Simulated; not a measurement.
All by the program, PBE, independent particles, without spin-orbit coupling, without spin polarisation; meshes and broadenings differ.

**Question.** Order these by least direct gap, lowest first.
A. Ga2O3 (C2/m), 10.4 Å³ an atom
B. ZnInGaO4 (R3m), 12.2 Å³ an atom
C. GaAs (F-43m), 22.6 Å³ an atom
D. GaN (P6_3mc), 11.3 Å³ an atom

**Answer.** C (0.51 eV), B (1.07 eV), D (1.96 eV), A (2.46 eV).

For reference: GaN, least direct gap 1.96 eV, ε∞ = 5.88 along the first axis, strongest peak along the first axis at 7.87 eV; ZnInGaO4, least direct gap 1.07 eV, ε∞ = 4.81 along the first axis, strongest peak along the first axis at 8.64 eV; Ga2O3, least direct gap 2.46 eV, ε∞ = 4.09 along the first axis, strongest peak along the first axis at 9.53 eV; GaAs, least direct gap 0.51 eV, ε∞ = 14.19 along the first axis, strongest peak along the first axis at 4.24 eV.

Measured cost of this study's runs, whether or not they are used above (PBE, cutoff 420 eV), on shared hosts:

| run | formula | atoms | k-mesh | dense mesh | hardware | wall time |
| --- | --- | --- | --- | --- | --- | --- |
| SCF and bands | GaN | 4 | 9×9×5 | – | 4 threads of Arm Neoverse V2 | 1.5 s |
| SCF and optical response | GaN | 4 | 9×9×5 | 9×9×5 | 4 threads of Arm Neoverse V2 | 25 s |
| SCF and bands | ZnInGaO4 | 7 | 8×8×8 | – | 4 threads of Arm Neoverse V1 | 12 s |
| SCF and optical response | ZnInGaO4 | 7 | 8×8×8 | 8×8×8 | 4 threads of Arm Neoverse V1 | 75 s |
| SCF and bands | Ga2O3 | 10 | 8×8×4 | – | 4 threads of Arm Neoverse V2 | 7.9 s |
| SCF and optical response | Ga2O3 | 10 | 8×8×4 | 8×8×4 | 4 threads of Arm Neoverse V2 | 99 s |
| SCF and bands | GaAs | 2 | 7×7×7 | – | 4 threads of Intel Xeon Platinum 8488C (Sapphire Rapids) | 2.3 s |
| SCF and optical response | GaAs | 2 | 7×7×7 | 8×8×8 | 4 threads of Intel Xeon Platinum 8488C (Sapphire Rapids) | 5.6 s |
